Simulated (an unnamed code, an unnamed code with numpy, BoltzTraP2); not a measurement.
## SiC (Moissanite 3C): Seebeck coefficient, 900 K against p-type doping, fitted and tested on a withheld row

System: SiC (Moissanite 3C), 1 Si and 1 C in the cell, space group F-43m. Cell as run: a = 3.061, b = 3.061, c = 3.061 Å, angles 60.0, 60.0, 60.0°, 2 atoms. From the study “SiC (Moissanite 3C): band edges, effective masses and transport”.

Method: DFT LDA, scalar-relativistic, plane waves, PAW (unnamed code). Settings shared by all rows: cutoff 420 eV. Semilocal functionals usually give gaps that are too small, and light masses that are too light along with them. Without spin–orbit coupling the valence top is threefold; the coupling would split off one band and change the heavy-hole masses.

Boltzmann transport in rigid bands with a constant relaxation time, without phonon drag. Mean of the diagonal.

Results; the value marked ? is withheld:

| p-type doping (cm⁻³) | Seebeck coefficient, 900 K (μV/K) |
| --- | --- |
| 1.000e17 | 397.1 |
| 1.000e18 | 753.6 |
| 3.000e18 | 669.7 |
| 1.000e19 | 567.3 |
| 3.000e19 | ? |
| 1.000e20 | 370.0 |
| 3.000e20 | 277.5 |
| 1.000e21 | 181.0 |

Q: What Seebeck coefficient, 900 K should the row at p-type doping = 3.000e19 cm⁻³ hold? Fit a suitable law to the other rows.

**Law.** For a non-degenerate semiconductor the Seebeck coefficient moves by (k/e) ln 10 = 198 μV/K for each decade of carriers, a straight line in log10 n. Only rows with |S| over 200 μV/K (a picked bound, near the onset of degeneracy) and past any maximum of |S| are used. In symbols, S = c0 + c1 log10 n, with Seebeck coefficient, 900 K in μV/K.

**Fit.** Least squares on 4 rows: the means are 19.4885 for log10 n and 471.125 for the value; the sums about the means are Sxx = 2.50053 and Sxy = -490.964. So c1 = Sxy/Sxx = -196.344 and c0 = 471.125 − c1 × 19.4885 = 4297.57.

| p-type doping (cm⁻³) | log10 n | computed | fit | computed − fit |
| --- | --- | --- | --- | --- |
| 3.000e18 | 18.477 | 669.7 | 669.72 | -0.02 |
| 1.000e19 | 19 | 567.3 | 567.03 | 0.27 |
| 1.000e20 | 20 | 370.0 | 370.69 | -0.69 |
| 3.000e20 | 20.477 | 277.5 | 277.03 | 0.47 |

The slope is -196 μV/K a decade, 99 % of the non-degenerate 198.

**Prediction.** At p-type doping = 3.000e19 cm⁻³, log10 n = 19.477, so the law predicts 473.38 μV/K. The computed value is 472.9 μV/K, 0.48 below the prediction (0.1 % of it). The row lies between fitted rows, so this is an interpolation. The miss is about equal to the rms residual of the fit, 0.44.

Measured cost of this study's runs, whether or not they are used above (unnamed code, LDA, SiC, 2 atoms, cutoff 420 eV), all on 2 threads of Arm Neoverse V2, shared host:

| run | k-mesh | dense mesh | runs | wall time |
| --- | --- | --- | --- | --- |
| SCF | 8×8×8 | – | 1 | 0.4 s |
| cell relaxation | 10×10×10 | – | 2 | 1.1 to 3.8 s each |
| SCF, dense-mesh levels and bands, from a saved state | 10×10×10 | 24×24×24 | 1 | 3.6 s |
| SCF and states at listed k-points, from a saved state | 10×10×10 | – | 1 | 1.4 s |

[Hosts, paths, dates, database ids (printed as entryN), source tags and the programs' standing remarks are cut or masked in the printed files.]
